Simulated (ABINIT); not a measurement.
# RbBr (Fm-3m): changed settings of a GW run in ABINIT, part 2 of 2

What do changed inputs do to GW on RbBr (Fm-3m)?

ABINIT 10.8.3; PBE and many-body steps on it, plane waves. Known limits of the many-body steps: not at the basis limit; no spin-orbit coupling.

So far. Step 2 (Screening, 4×4×4 mesh, 310 bands, screening to 217.7 eV): Local fields lower ε∞ by 17 %. Step 3 (Base): The gap on the mesh goes from 4.36 eV to 6.84 eV, a correction of +2.47 eV.

The database entry behind the starting cell differs from later determinations by our own check (about 0.5 % short), so it need not match the best structure at ambient conditions.

## 6. Fewer bands in the self-energy

Level of this step: G0W0 on PBE, plane waves, norm-conserving pseudopotentials (ABINIT).

run.abi

```
acell 3*1.0 Angstrom
rprim 
  -0.000000000000 3.427000000000 3.427000000000
  3.427000000000 -0.000000000000 3.427000000000
  3.427000000000 3.427000000000 -0.000000000000
ntypat 2
znucl 37 35
natom 2
typat 1 2
xred 
  0.000000000000 0.000000000000 0.000000000000
  0.500000000000 0.500000000000 0.500000000000
pp_dirpath "pseudos"
pseudos "Rb.upf, Br.upf"
ecut 19
ngkpt 4 4 4
nshiftk 1
shiftk 0 0 0
kptopt 1
chksymbreak 0
istwfk *1
occopt 1
irdwfk 1
optdriver 4
nband 18
gwcalctyp 0
ecutsigx 19
symsigma 1
nkptgw 1
kptgw 
  0.0000000000 0.0000000000 0.0000000000
bdgw 
  6 12
ecuteps 8
irdscr 1
ppmodel 1
indata_prefix "in"
outdata_prefix "out"
tmpdata_prefix "tmp"
```

The run is started by

```bash
> OMP_NUM_THREADS=1 mpirun -n 4 abinit run.abi > log
```

Log:

```text
.Version 10.8.3 of ABINIT. v10.8.2 released Aug 2026.

 Symmetries : space group Fm -3 m (#225); Bravais cF (face-center cubic)
[... echo of the input left out ...]
== DATASET  1 ==================================================================
-   mpi_nproc: 4, omp_nthreads: 1 (-1 if OMP is not activated)

--- !DatasetInfo
iteration_state: {dtset: 1, }
dimensions: {natom: 2, nkpt: 8, mband: 18, nsppol: 1, nspinor: 1, nspden: 1, mpw: 2180, }
cutoff_energies: {ecut:  19.0, pawecutdg:  -1.0, }
electrons: {nelect:   1.60000000E+01, charge:   0.00000000E+00, occopt:   1.00000000E+00, tsmear:   1.00000000E-02, }

 SIGMA: Calculation of the GW corrections

 Based on a program developped by R.W. Godby, V. Olevano, G. Onida, and L. Reining.
 Incorporated in ABINIT by V. Olevano, G.-M. Rignanese, and M. Torrent.
.Using double precision arithmetic ; gwpc =  8

[... cell and pseudopotentials left out ...]
--------------------------------------------------------------------------------

 ==== K-mesh for the wavefunctions ====
 Number of points in the irreducible wedge :     8
[... list of points left out ...]
 Together with 48 symmetry operations and time-reversal symmetry
 yields    64 points in the full Brillouin Zone.

 ==== Q-mesh for screening function ====
 Number of points in the irreducible wedge :     8
[... list of points left out ...]
 Together with 48 symmetry operations and time-reversal symmetry
 yields    64 points in the full Brillouin Zone.

 vcoul_init : cutoff-mode = AUXILIARY_FUNCTION
 q-points for optical limit:   1
     1)      0.000010    0.000020    0.000030
 setmesh: FFT mesh size selected  =    36x   36x   36
          total number of points  =        46656

 Number of electrons calculated from density =   16.0000; Expected =   16.0000
[...]
number of q-points in BZ                           64
 number of frequencies for dSigma/dE                 9
 frequency step for dSigma/dE [eV]                0.25
 number of omega for Sigma on real axis              0
 max omega for Sigma on real axis  [eV]           0.00
 zcut for avoiding poles [eV]                     0.10

 EPSILON^-1 parameters (SCR file):
 dimension of the eps^-1 matrix on file            561
 dimension of the eps^-1 matrix used               561
 number of plane-waves for wavefunctions          2109
 number of bands                                   310
 number of q-points in IBZ                           8
 number of frequencies                               2
 number of real frequencies                          1
 number of imag frequencies                          1

 matrix elements of self-energy operator (all in [eV])

 Perturbative Calculation

--- !SelfEnergy_ee
iteration_state: {dtset: 1, }
kpoint     : [   0.000,    0.000,    0.000, ]
spin       : 1
KS_gap     :    4.364
QP_gap     :    6.173
Delta_QP_KS:    1.809
data: !SigmaeeData |
     Band     E0 <VxcDFT>   SigX SigC(E0)      Z dSigC/dE  Sig(E)    E-E0       E
        6  -1.042 -12.668 -16.491   3.105   0.830  -0.204 -13.264  -0.596  -1.638
        7  -1.042 -12.668 -16.491   3.105   0.830  -0.204 -13.264  -0.596  -1.638
        8  -1.042 -12.668 -16.491   3.105   0.830  -0.204 -13.264  -0.596  -1.638
        9   3.322  -6.375  -2.894  -2.101   0.879  -0.137  -5.162   1.213   4.535
       10   6.243  -7.381  -3.248  -1.853   0.882  -0.134  -5.371   2.010   8.253
       11   6.243  -7.381  -3.248  -1.853   0.882  -0.134  -5.371   2.010   8.253
       12   6.243  -7.381  -3.248  -1.853   0.882  -0.134  -5.371   2.010   8.253

== END DATASET(S) ==============================================================
================================================================================

 -outvars: echo values of variables after computation  --------
           etotal      0.0000000000E+00
            nband          18
             nkpt           8
          spgroup         225
 [... the other variables as echoed above ...]

 Calculation completed.
```

The job ended after 15 s (4 MPI ranks of Intel Xeon Platinum 8259CL at 2.50GHz (Skylake/Cascade Lake), shared host; peak memory 1.1 GiB; 57 s of CPU time).

Numbers from this step:

* G0W0 gap on the points computed: 6.173 eV
* starting gap on the mesh: 4.364 eV
* k of the valence top: 0, 0, 0
* k of the conduction bottom: 0, 0, 0
* Z at the valence top: 0.83
* Z at the conduction bottom: 0.879
* least direct G0W0 gap on the computed points: 6.173 eV

## 7. Exchange cutoff of one hartree

run.abi: that of step 6 with these lines changed.

```diff
@@ -24,5 +24,5 @@
 optdriver 4
-nband 18
+nband 310
 gwcalctyp 0
-ecutsigx 19
+ecutsigx 1
 symsigma 1
```

Log:

```text
.Version 10.8.3 of ABINIT. v10.8.2 released Aug 2026.

 Symmetries : space group Fm -3 m (#225); Bravais cF (face-center cubic)
[... echo of the input left out ...]
== DATASET  1 ==================================================================
-   mpi_nproc: 4, omp_nthreads: 1 (-1 if OMP is not activated)

--- !DatasetInfo
iteration_state: {dtset: 1, }
dimensions: {natom: 2, nkpt: 8, mband: 310, nsppol: 1, nspinor: 1, nspden: 1, mpw: 2180, }
cutoff_energies: {ecut:  19.0, pawecutdg:  -1.0, }
electrons: {nelect:   1.60000000E+01, charge:   0.00000000E+00, occopt:   1.00000000E+00, tsmear:   1.00000000E-02, }

 SIGMA: Calculation of the GW corrections

 Based on a program developped by R.W. Godby, V. Olevano, G. Onida, and L. Reining.
 Incorporated in ABINIT by V. Olevano, G.-M. Rignanese, and M. Torrent.
.Using double precision arithmetic ; gwpc =  8

[... cell and pseudopotentials left out ...]
--------------------------------------------------------------------------------

 ==== K-mesh for the wavefunctions ====
 Number of points in the irreducible wedge :     8
[... list of points left out ...]
 Together with 48 symmetry operations and time-reversal symmetry
 yields    64 points in the full Brillouin Zone.

 ==== Q-mesh for screening function ====
 Number of points in the irreducible wedge :     8
[... list of points left out ...]
 Together with 48 symmetry operations and time-reversal symmetry
 yields    64 points in the full Brillouin Zone.

 vcoul_init : cutoff-mode = AUXILIARY_FUNCTION
 q-points for optical limit:   1
     1)      0.000010    0.000020    0.000030
 setmesh: FFT mesh size selected  =    24x   24x   24
          total number of points  =        13824

 Number of electrons calculated from density =   16.0000; Expected =   16.0000
[...]
number of q-points in BZ                           64
 number of frequencies for dSigma/dE                 9
 frequency step for dSigma/dE [eV]                0.25
 number of omega for Sigma on real axis              0
 max omega for Sigma on real axis  [eV]           0.00
 zcut for avoiding poles [eV]                     0.10

 EPSILON^-1 parameters (SCR file):
 dimension of the eps^-1 matrix on file            561
 dimension of the eps^-1 matrix used                27
 number of plane-waves for wavefunctions          2109
 number of bands                                   310
 number of q-points in IBZ                           8
 number of frequencies                               2
 number of real frequencies                          1
 number of imag frequencies                          1

 matrix elements of self-energy operator (all in [eV])

 Perturbative Calculation

--- !SelfEnergy_ee
iteration_state: {dtset: 1, }
kpoint     : [   0.000,    0.000,    0.000, ]
spin       : 1
KS_gap     :    4.364
QP_gap     :    5.215
Delta_QP_KS:    0.851
data: !SigmaeeData |
     Band     E0 <VxcDFT>   SigX SigC(E0)      Z dSigC/dE  Sig(E)    E-E0       E
        6  -1.042 -12.668 -13.958   2.001   0.837  -0.194 -12.072   0.596  -0.446
        7  -1.042 -12.668 -13.958   2.001   0.837  -0.194 -12.072   0.596  -0.446
        8  -1.042 -12.668 -13.958   2.001   0.837  -0.194 -12.072   0.596  -0.446
        9   3.322  -6.375  -1.914  -2.799   0.871  -0.148  -4.927   1.448   4.769
       10   6.243  -7.381  -2.309  -2.816   0.867  -0.153  -5.424   1.956   8.200
       11   6.243  -7.381  -2.309  -2.816   0.867  -0.153  -5.424   1.956   8.200
       12   6.243  -7.381  -2.309  -2.816   0.867  -0.153  -5.424   1.956   8.200

== END DATASET(S) ==============================================================
================================================================================

 -outvars: echo values of variables after computation  --------
           etotal      0.0000000000E+00
            nband         310
             nkpt           8
          spgroup         225
 [... the other variables as echoed above ...]

 Calculation completed.
```

Elapsed: 8.3 s, on 4 MPI ranks; peak memory 0.58 GiB; 32 s of CPU time.

The run ended normally, though the input holds a fault or crude settings.

The fault put into this input: exchange cutoff of one hartree. It printed a gap of 5.21 eV, an artefact of the input.

## 8. More bands than the file holds

run.abi: that of step 7 with these lines changed.

```diff
@@ -24,5 +24,5 @@
 optdriver 4
-nband 310
+nband 930
 gwcalctyp 0
-ecutsigx 1
+ecutsigx 19
 symsigma 1
```

Log:

```text
.Version 10.8.3 of ABINIT. v10.8.2 released Aug 2026.

 Symmetries : space group Fm -3 m (#225); Bravais cF (face-center cubic)
================================================================================
 Values of the parameters that define the memory need of the present run
     intxc =       0    ionmov =       0      iscf =       7    lmnmax =       6
     lnmax =       6     mgfft =      36  mpssoang =       3    mqgrid =    3001
     natom =       2  nloc_mem =       1    nspden =       1   nspinor =       1
    nsppol =       1      nsym =      48    n1xccc =    2501    ntypat =       2
    occopt =       1   xclevel =       2
-    mband =         930        mffmem =           1         mkmem =           2
       mpw =        2180          nfft =       46656          nkpt =           8
================================================================================
  Rough estimation (10% accuracy) of disk space for files :
================================================================================

--------------------------------------------------------------------------------
------------- Echo of variables that govern the present computation ------------
--------------------------------------------------------------------------------
 -outvars: echo values of preprocessed input variables --------
            acell      1.8897261259E+00  1.8897261259E+00  1.8897261259E+00 Bohr

             bdgw           6      12
      chksymbreak           0
             ecut      1.90000000E+01 Hartree
          ecuteps      8.00000000E+00 Hartree
         ecutsigx      1.90000000E+01 Hartree
          ecutwfn      1.90000000E+01 Hartree
-          fftalg         312
           irdscr           1
           irdwfk           1

              ixc     -101130
[...]
SIGMA: Calculation of the GW corrections

 Based on a program developped by R.W. Godby, V. Olevano, G. Onida, and L. Reining.
 Incorporated in ABINIT by V. Olevano, G.-M. Rignanese, and M. Torrent.
.Using double precision arithmetic ; gwpc =  8

 Real(R)+Recip(G) space primitive vectors, cartesian coordinates (Bohr,Bohr^-1):
 R(1)=  0.0000000  6.4760914  6.4760914  G(1)= -0.0772071  0.0772071  0.0772071
 R(2)=  6.4760914  0.0000000  6.4760914  G(2)=  0.0772071 -0.0772071  0.0772071
 R(3)=  6.4760914  6.4760914  0.0000000  G(3)=  0.0772071  0.0772071 -0.0772071
 Unit cell volume ucvol=  5.4321144E+02 bohr^3
 Angles (23,13,12)=  6.00000000E+01  6.00000000E+01  6.00000000E+01 degrees

--- Pseudopotential description ------------------------------------------------
- Rb Generated using ONCVPSP code by D. R. Hamann
- 37.00000   9.00000  171031                  znucl, zion, pspdat
12 -101130 2 -1 2308                          pspcod,pspxc,lmax,lloc,mmax
     nproj     2     2     2
  pspatm : epsatm=   34.45470878
         --- l  ekb(1:nproj) -->
[...]
pspatm: atomic psp has been read  and splines computed

- Br Generated using ONCVPSP code by D. R. Hamann
- 35.00000   7.00000  171031                  znucl, zion, pspdat
12 -101130 2 -1 1098                          pspcod,pspxc,lmax,lloc,mmax
     nproj     2     2     2
  pspatm : epsatm=   11.64859065
         --- l  ekb(1:nproj) -->
[...]
1    5.292495    0.880691
             2    2.589748    0.385882
 pspatm: atomic psp has been read  and splines computed

   7.37652791E+02                                ecore*ucvol(ha*bohr**3)
--------------------------------------------------------------------------------

--- !ERROR
message: |
    Number of bands stored WFK file is less than required.
    WFK mband: 318, self-energy nband: 930

--- !ERROR
message: |
    Number of bands stored WFK file is less than required.
    WFK mband: 318, self-energy nband: 930

--- from the log ---
Number of bands stored WFK file is less than required.
    WFK mband: 318, self-energy nband: 930
```

The job ended after 4.2 s (4 MPI ranks; peak memory 0.21 GiB).

The run stopped with an error after 4.2 s.

The program's words: Number of bands stored WFK file is less than required. WFK mband: 318, self-energy nband: 930

The fault put into this input: more bands than the file holds.

## 9. The runs together

Times are wall times on 4 MPI ranks of Intel Xeon Platinum 8259CL at 2.50GHz (Skylake/Cascade Lake), shared host. The host was busy with other work, so they are no guide to cost. A run's time includes the screening step that it read.

```csv
run,mesh,bands,screening cutoff (eV),DFT gap (eV),gap on the mesh (eV),direct (eV),ε∞ used,time
base,4×4×4,310,217.7,4.364,6.836,6.836,2.37,8.1 min
exchange cutoff,4×4×4,310,217.7,4.364,6.558,6.558,2.37,6.2 min
scissors in G,4×4×4,310,217.7,4.364,6.878,6.878,2.37,8.1 min
fewer bands in the self-energy,4×4×4,18,217.7,4.364,6.173,6.173,2.37,6.2 min
```

## 10. Outcome

```yaml
base: 6.836 eV
exchange_cutoff: 6.558 eV
scissors_in_g: 6.878 eV
fewer_bands_in_the_self_energy: 6.173 eV
known_limits: not at the basis limit; no spin-orbit coupling
```

Exchange cutoff: −0.278 eV against base (keys changed: ecutsigx). Scissors in G: +0.042 eV against base (keys changed: mbpt_sciss). Fewer bands in the self-energy: −0.663 eV against base (keys changed: nband). Bands and cutoff are finite, so the gap is not at the basis limit. The miss can reach some tenths of an eV and take either sign; the mesh is an error of its own. In the G0W0 runs levels were corrected at 1 k point alone, so a gap called «on the mesh» is the least over those, and an edge elsewhere would be missed. The many-body steps are scalar-relativistic: spin-orbit coupling is not in them.

[Paths, hosts, dates, memory and timing lines, banners, echoed tables and standing remarks are left out of the program output.]

[Logs are printed without paths, hosts, clocks, repeated set-up lines and the standing remarks that a program may print on its own settings, such as how far it seeks lower states.]

[Runs of the session that timed out or met a known fault of the program may be left out.]

[Hosts, paths, dates, database ids (printed as entryN), source tags and the programs' standing remarks are cut or masked in the printed files.]

[G0W0 gaps are taken among the corrected bands and points alone; a level outside them can change the order at an edge.]

[Where the unnamed code stands beside ABINIT at settings called matched, ABINIT's density can come from a denser mesh and the files from another edition; pairs whose starting gaps differed by over 0.03 eV were left out, so agreement reads better than it is.]
